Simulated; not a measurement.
# ZrO2 (Pca2_1): the host for defect calculations, part 3 of 4

Aim: the runs on the perfect crystal ZrO2 (Pca2_1) that a defect calculation needs first.

Plane-wave PAW DFT, PBEsol; relaxation of the host's cell and atoms; PAW set soft_1 (the session's first sound run).

So far. Step 3 (Dielectric tensors of the host): The principal values of the electronic dielectric tensor are 5.41, 5.43 and 5.73. The principal values of the static dielectric tensor are 22.67, 27.41 and 29.02.

**6. Defect free supercell relaxed from its symmetric sites**

This cell, the one that will hold the defects, is built from the relaxed host. Its coarser k-points can move the atoms a little, so it is relaxed from the symmetric sites, as the reference for the test of stability.

This step: plane-wave PAW DFT, PBEsol; relaxation of the defect-free supercell from its symmetric sites; PAW set soft_1.

pristine.symmetric/input.yaml

```yaml
crystal:
  lattice:
    - [10.5137446382, 0.0, 0.0]
    - [5.2568723191, 10.1001495992, 0.0]
    - [0.0, 0.0, 10.1411094273]
  atoms:
    - { symbol: Zr, position: [0.0824308315, 0.8664134851, 0.3736626076] }
    - { symbol: Zr, position: [0.3324308315, 0.3664134851, 0.3736626076] }
    - { symbol: Zr, position: [0.1988443166, 0.1335865149, 0.3736626076] }
    - { symbol: Zr, position: [0.4488443166, 0.6335865149, 0.3736626076] }
    - { symbol: Zr, position: [0.1675691685, 0.6335865149, 0.1236626076] }
    - { symbol: Zr, position: [0.4175691685, 0.1335865149, 0.1236626076] }
    - { symbol: Zr, position: [0.0511556834, 0.3664134851, 0.1236626076] }
    - { symbol: Zr, position: [0.3011556834, 0.8664134851, 0.1236626076] }
    - { symbol: O, position: [0.2504575018, 0.7309417474, 0.2500385948] }
    - { symbol: O, position: [0.5004575018, 0.2309417474, 0.2500385948] }
    - { symbol: O, position: [0.2010587283, 0.9650224252, 0.3042992925] }
    - { symbol: O, position: [0.4510587282, 0.4650224252, 0.3042992925] }
    - { symbol: O, position: [0.1660811534, 0.5349775748, 0.3042992925] }
    - { symbol: O, position: [0.4160811534, 0.0349775748, 0.3042992925] }
    - { symbol: O, position: [0.2313992492, 0.2690582526, 0.2500385948] }
    - { symbol: O, position: [0.4813992492, 0.7690582526, 0.2500385948] }
    - { symbol: O, position: [0.0839188466, 0.9650224252, 0.0542992925] }
    - { symbol: O, position: [0.3339188466, 0.4650224252, 0.0542992925] }
    - { symbol: O, position: [-0.0004575018, 0.7690582526, 3.85948e-05] }
    - { symbol: O, position: [0.2495424982, 0.2690582526, 3.85948e-05] }
    - { symbol: O, position: [0.0489412718, 0.5349775748, 0.0542992925] }
    - { symbol: O, position: [0.2989412718, 0.0349775748, 0.0542992925] }
    - { symbol: O, position: [0.0186007508, 0.2309417474, 3.85948e-05] }
    - { symbol: O, position: [0.2686007508, 0.7309417474, 3.85948e-05] }
    - { symbol: Zr, position: [0.0824308315, 0.8664134851, 0.8736626076] }
    - { symbol: Zr, position: [0.3324308315, 0.3664134851, 0.8736626076] }
    - { symbol: Zr, position: [0.1988443166, 0.1335865149, 0.8736626076] }
    - { symbol: Zr, position: [0.4488443166, 0.6335865149, 0.8736626076] }
    - { symbol: Zr, position: [0.1675691685, 0.6335865149, 0.6236626076] }
    - { symbol: Zr, position: [0.4175691685, 0.1335865149, 0.6236626076] }
[... 60 atom lines left out ...]
    - { symbol: O, position: [0.4995424982, 0.7690582526, 0.5000385948] }
    - { symbol: O, position: [0.7495424982, 0.2690582526, 0.5000385948] }
    - { symbol: O, position: [0.5489412718, 0.5349775748, 0.5542992925] }
    - { symbol: O, position: [0.7989412718, 0.0349775748, 0.5542992925] }
    - { symbol: O, position: [0.5186007508, 0.2309417474, 0.5000385948] }
    - { symbol: O, position: [0.7686007508, 0.7309417474, 0.5000385948] }
basis:
  ecutwfc: 420
  xc_grid: 2
hamiltonian:
  xc: pbesol
  pseudopotentials: { kind: paw, paw: { folder: soft_1 }, xc_functional: pbe }
kpoints:
  mp_grid: { grid: [1, 1, 1], shift: [0.25, 0.25, 0.25] }
scf:
  occupations: { method: fermi_dirac, width: 0.01 }
  max_iter: 80
output:
  forces: true
relax:
  f_tol: 0.01
  max_steps: 60
  escape_saddle: false
checkpoint:
  write: "../pristine.symmetric.run"
  compress: false
  write_wavefunctions: false
  write_every: 100000
```

Launch:

```bash
> dft run input.yaml --threads 8 --pin off --max-ram 22609MiB --backend cpu --events-out ev --progress --plain --runs-dir out
```

Numbers of over 12 decimals in the logs are rounded to 6 here.

The program printed:

```text
[...]
Crystal: 96 atoms, lattice volume = 1076.888 Å³
Basis set: ecut = 420 eV, 21045 PW (Γ), exchange–correlation on 144×160×144 points (8 copies of the dense FFT grid, shifted against one another)
Bands: 480, of which v1, the nominal top of the filled ones, is band 384 counted from 1 (383 counted from 0)
Symmetry: 8 space group operations
k-points: 1
[...]
SCF iter   1: F=—  HF=-168185.959685 eV  |F-HF|=—  |Δ(HF+E_count)|=         —  Δρ=5.27e-2  dr2=2.48e1  ethr=3.10e-3  ⟨swp⟩=6.0  Hψ=1713  notcnv=0  defer=64
[...]
SCF iter   9: F=-168184.039565 eV  HF=-168184.039565 eV  |F-HF|=7.28e-9  |Δ(HF+E_count)|=   2.34e-6  Δρ=2.86e-6  dr2=7.74e-8  ethr=3.03e-10  ⟨swp⟩=2.0  Hψ=1258  notcnv=0
SCF 1 converged in 9 iterations: F = -168184.039565 eV  dr2 = 7.74e-8
[...]
relax step   1: F+E_penalty+E_count = -168184.03956469 eV  Δ(F+E_penalty+E_count) = +0.000e0 eV  max|allowed force component| = 1.281e-2 eV/Å  Δτ_max = 0.0000 Å  (9 SCF iters, dr2 threshold 2.50e-6 eV, accepted)
[...]
SCF iter   5: F=-168184.039728 eV  HF=-168184.039728 eV  |F-HF|=3.46e-9  |Δ(HF+E_count)|=   1.83e-8  Δρ=1.37e-6  dr2=2.12e-8  ethr=1.30e-11  ⟨swp⟩=3.0  Hψ=1252  notcnv=0
SCF 2 converged in 5 iterations: F = -168184.039728 eV  dr2 = 2.12e-8
relax step   2: F+E_penalty+E_count = -168184.03972847 eV  Δ(F+E_penalty+E_count) = -1.638e-4 eV  max|allowed force component| = 8.136e-3 eV/Å  Δτ_max = 0.0011 Å  (5 SCF iters, accepted)
SCF converged after 5 iterations
Free energy (F): -168184.039728 eV
[...]
Internal energy: -168184.039728 eV  (E = F + TS)
E sigma→0 (E₀):  -168184.039728 eV
Fermi energy:    13.033090 eV
[...]
--- Forces (eV/Å), atoms counted from 1 ---
  atom   1  Zr     0.00125749    -0.00195562     0.00289232
  atom   2  Zr     0.00125749    -0.00195562     0.00289232
  atom   3  Zr     0.00397394    -0.00036323    -0.00063728
  atom   4  Zr     0.00397394    -0.00036323    -0.00063728
  atom   5  Zr     0.00470988     0.00165817     0.00503206
  atom   6  Zr     0.00470988     0.00165817     0.00503206
  atom   7  Zr     0.00314520     0.00099668    -0.00011135
  atom   8  Zr     0.00314520     0.00099668    -0.00011135
  atom   9  O     -0.00813676     0.00097106    -0.00296134
  atom  10  O     -0.00813676     0.00097106    -0.00296134
  atom  11  O      0.00215505     0.00261069    -0.00285318
  atom  12  O      0.00215505     0.00261069    -0.00285318
  atom  13  O     -0.00033758    -0.00076538    -0.00064317
  atom  14  O     -0.00033758    -0.00076538    -0.00064317
  atom  15  O     -0.00021747     0.00090047     0.00463875
  atom  16  O     -0.00021747     0.00090047     0.00463875
  atom  17  O     -0.00254649     0.00205269    -0.00231889
  atom  18  O     -0.00254649     0.00205269    -0.00231889
  atom  19  O      0.00451740     0.00004312    -0.00264025
  atom  20  O      0.00451740     0.00004312    -0.00264025
  atom  21  O     -0.00633018    -0.00461127    -0.00494225
  atom  22  O     -0.00633018    -0.00461127    -0.00494225
  atom  23  O     -0.00220116    -0.00153537     0.00454271
  atom  24  O     -0.00220116    -0.00153537     0.00454271
  atom  25  Zr     0.00125749    -0.00195562     0.00289232
  atom  26  Zr     0.00125749    -0.00195562     0.00289232
  atom  27  Zr     0.00397394    -0.00036323    -0.00063728
  atom  28  Zr     0.00397394    -0.00036323    -0.00063728
  atom  29  Zr     0.00470988     0.00165817     0.00503206
  atom  30  Zr     0.00470988     0.00165817     0.00503206
  atom  31  Zr     0.00314520     0.00099668    -0.00011135
  atom  32  Zr     0.00314520     0.00099668    -0.00011135
  atom  33  O     -0.00813676     0.00097106    -0.00296134
  atom  34  O     -0.00813676     0.00097106    -0.00296134
  atom  35  O      0.00215505     0.00261069    -0.00285318
  atom  36  O      0.00215505     0.00261069    -0.00285318
  atom  37  O     -0.00033758    -0.00076538    -0.00064317
  atom  38  O     -0.00033758    -0.00076538    -0.00064317
  atom  39  O     -0.00021747     0.00090047     0.00463875
  atom  40  O     -0.00021747     0.00090047     0.00463875
[...]
atom  85  O     -0.00033758    -0.00076538    -0.00064317
  atom  86  O     -0.00033758    -0.00076538    -0.00064317
  atom  87  O     -0.00021747     0.00090047     0.00463875
  atom  88  O     -0.00021747     0.00090047     0.00463875
  atom  89  O     -0.00254649     0.00205269    -0.00231889
  atom  90  O     -0.00254649     0.00205269    -0.00231889
  atom  91  O      0.00451740     0.00004312    -0.00264025
  atom  92  O      0.00451740     0.00004312    -0.00264025
  atom  93  O     -0.00633018    -0.00461127    -0.00494225
  atom  94  O     -0.00633018    -0.00461127    -0.00494225
  atom  95  O     -0.00220116    -0.00153537     0.00454271
  atom  96  O     -0.00220116    -0.00153537     0.00454271
  max |Σ_I F_I| component: 8.55e-5 eV/Å
--- Relaxed structure (2 steps of the walk, 2 accepted, 0 SCFs on fresh bases) ---
  F+E_penalty+E_count = -168184.03972847 eV   max|allowed force component| = 8.136e-3 eV/Å
  atoms:
    - { symbol: Zr, position: [0.082387, 0.866392, 0.373644] }
    - { symbol: Zr, position: [0.332387, 0.366392, 0.373644] }
    - { symbol: Zr, position: [0.198895, 0.133546, 0.373694] }
    - { symbol: Zr, position: [0.448895, 0.633546, 0.373694] }
    - { symbol: Zr, position: [0.167649, 0.633609, 0.123650] }
    - { symbol: Zr, position: [0.417649, 0.133609, 0.123650] }
    - { symbol: Zr, position: [0.051128, 0.366453, 0.123685] }
    - { symbol: Zr, position: [0.301128, 0.866453, 0.123685] }
    - { symbol: O, position: [0.250455, 0.730971, 0.250082] }
    - { symbol: O, position: [0.500455, 0.230971, 0.250082] }
    - { symbol: O, position: [0.200996, 0.965038, 0.304322] }
    - { symbol: O, position: [0.450996, 0.465038, 0.304322] }
    - { symbol: O, position: [0.166084, 0.534961, 0.304192] }
    - { symbol: O, position: [0.416084, 0.034961, 0.304192] }
    - { symbol: O, position: [0.231397, 0.268996, 0.250041] }
    - { symbol: O, position: [0.481397, 0.768996, 0.250041] }
    - { symbol: O, position: [0.083893, 0.965004, 0.054225] }
    - { symbol: O, position: [0.333893, 0.465004, 0.054225] }
    - { symbol: O, position: [-0.000450, 0.769038, 7.305346280116552e-5] }
    - { symbol: O, position: [0.249550, 0.269038, 7.305346280116552e-5] }
    - { symbol: O, position: [0.048948, 0.535003, 0.054363] }
    - { symbol: O, position: [0.298948, 0.035003, 0.054363] }
    - { symbol: O, position: [0.018617, 0.230989, 2.9275963007188038e-5] }
    - { symbol: O, position: [0.268617, 0.730989, 2.9275963007188038e-5] }
    - { symbol: Zr, position: [0.082387, 0.866392, 0.873644] }
    - { symbol: Zr, position: [0.332387, 0.366392, 0.873644] }
    - { symbol: Zr, position: [0.198895, 0.133546, 0.873694] }
    - { symbol: Zr, position: [0.448895, 0.633546, 0.873694] }
    - { symbol: Zr, position: [0.167649, 0.633609, 0.623650] }
    - { symbol: Zr, position: [0.417649, 0.133609, 0.623650] }
    - { symbol: Zr, position: [0.051128, 0.366453, 0.623685] }
    - { symbol: Zr, position: [0.301128, 0.866453, 0.623685] }
    - { symbol: O, position: [0.250455, 0.730971, 0.750082] }
    - { symbol: O, position: [0.500455, 0.230971, 0.750082] }
    - { symbol: O, position: [0.200996, 0.965038, 0.804322] }
    - { symbol: O, position: [0.450996, 0.465038, 0.804322] }
    - { symbol: O, position: [0.166084, 0.534961, 0.804192] }
    - { symbol: O, position: [0.416084, 0.034961, 0.804192] }
    - { symbol: O, position: [0.231397, 0.268996, 0.750041] }
    - { symbol: O, position: [0.481397, 0.768996, 0.750041] }
    - { symbol: O, position: [0.083893, 0.965004, 0.554225] }
    - { symbol: O, position: [0.333893, 0.465004, 0.554225] }
    - { symbol: O, position: [-0.000450, 0.769038, 0.500073] }
    - { symbol: O, position: [0.249550, 0.269038, 0.500073] }
    - { symbol: O, position: [0.048948, 0.535003, 0.554363] }
    - { symbol: O, position: [0.298948, 0.035003, 0.554363] }
    - { symbol: O, position: [0.018617, 0.230989, 0.500029] }
    - { symbol: O, position: [0.268617, 0.730989, 0.500029] }
    - { symbol: Zr, position: [0.582387, 0.866392, 0.373644] }
    - { symbol: Zr, position: [0.832387, 0.366392, 0.373644] }
    - { symbol: Zr, position: [0.698895, 0.133546, 0.373694] }
    - { symbol: Zr, position: [0.948895, 0.633546, 0.373694] }
    - { symbol: Zr, position: [0.667649, 0.633609, 0.123650] }
    - { symbol: Zr, position: [0.917649, 0.133609, 0.123650] }
    - { symbol: Zr, position: [0.551128, 0.366453, 0.123685] }
    - { symbol: Zr, position: [0.801128, 0.866453, 0.123685] }
    - { symbol: O, position: [0.750455, 0.730971, 0.250082] }
    - { symbol: O, position: [1.000455, 0.230971, 0.250082] }
    - { symbol: O, position: [0.700996, 0.965038, 0.304322] }
    - { symbol: O, position: [0.950996, 0.465038, 0.304322] }
    - { symbol: O, position: [0.666084, 0.534961, 0.304192] }
    - { symbol: O, position: [0.916084, 0.034961, 0.304192] }
    - { symbol: O, position: [0.731397, 0.268996, 0.250041] }
    - { symbol: O, position: [0.981397, 0.768996, 0.250041] }
[...]
- { symbol: Zr, position: [0.582387, 0.866392, 0.873644] }
    - { symbol: Zr, position: [0.832387, 0.366392, 0.873644] }
    - { symbol: Zr, position: [0.698895, 0.133546, 0.873694] }
    - { symbol: Zr, position: [0.948895, 0.633546, 0.873694] }
    - { symbol: Zr, position: [0.667649, 0.633609, 0.623650] }
    - { symbol: Zr, position: [0.917649, 0.133609, 0.623650] }
    - { symbol: Zr, position: [0.551128, 0.366453, 0.623685] }
    - { symbol: Zr, position: [0.801128, 0.866453, 0.623685] }
[...]
- { symbol: O, position: [0.666084, 0.534961, 0.804192] }
    - { symbol: O, position: [0.916084, 0.034961, 0.804192] }
    - { symbol: O, position: [0.731397, 0.268996, 0.750041] }
    - { symbol: O, position: [0.981397, 0.768996, 0.750041] }
    - { symbol: O, position: [0.583893, 0.965004, 0.554225] }
    - { symbol: O, position: [0.833893, 0.465004, 0.554225] }
    - { symbol: O, position: [0.499550, 0.769038, 0.500073] }
    - { symbol: O, position: [0.749550, 0.269038, 0.500073] }
    - { symbol: O, position: [0.548948, 0.535003, 0.554363] }
    - { symbol: O, position: [0.798948, 0.035003, 0.554363] }
    - { symbol: O, position: [0.518617, 0.230989, 0.500029] }
    - { symbol: O, position: [0.768617, 0.730989, 0.500029] }
```

Run time: 30 s. Hardware: 8 threads of Arm Neoverse V2, shared host; peak memory 2.6 GiB; 3.7 min of CPU time.

Hardly anything moved in the relaxation; the energy changed by under 0.2 meV an atom.

(Part 3 of 4 ends here.)

[Logs are printed without paths, hosts, clocks, repeated set-up lines and the standing remarks that a program may print on its own settings, such as how far it seeks lower states.]

[Hosts, paths, dates, database ids (printed as entryN), source tags and the programs' standing remarks are cut or masked in the printed files.]

[Runs of the host that timed out are not shown.]

[For some hosts the program warned that the k-mesh of the response run may be too coarse for force constants and the static dielectric constant; such warnings are not always shown.]
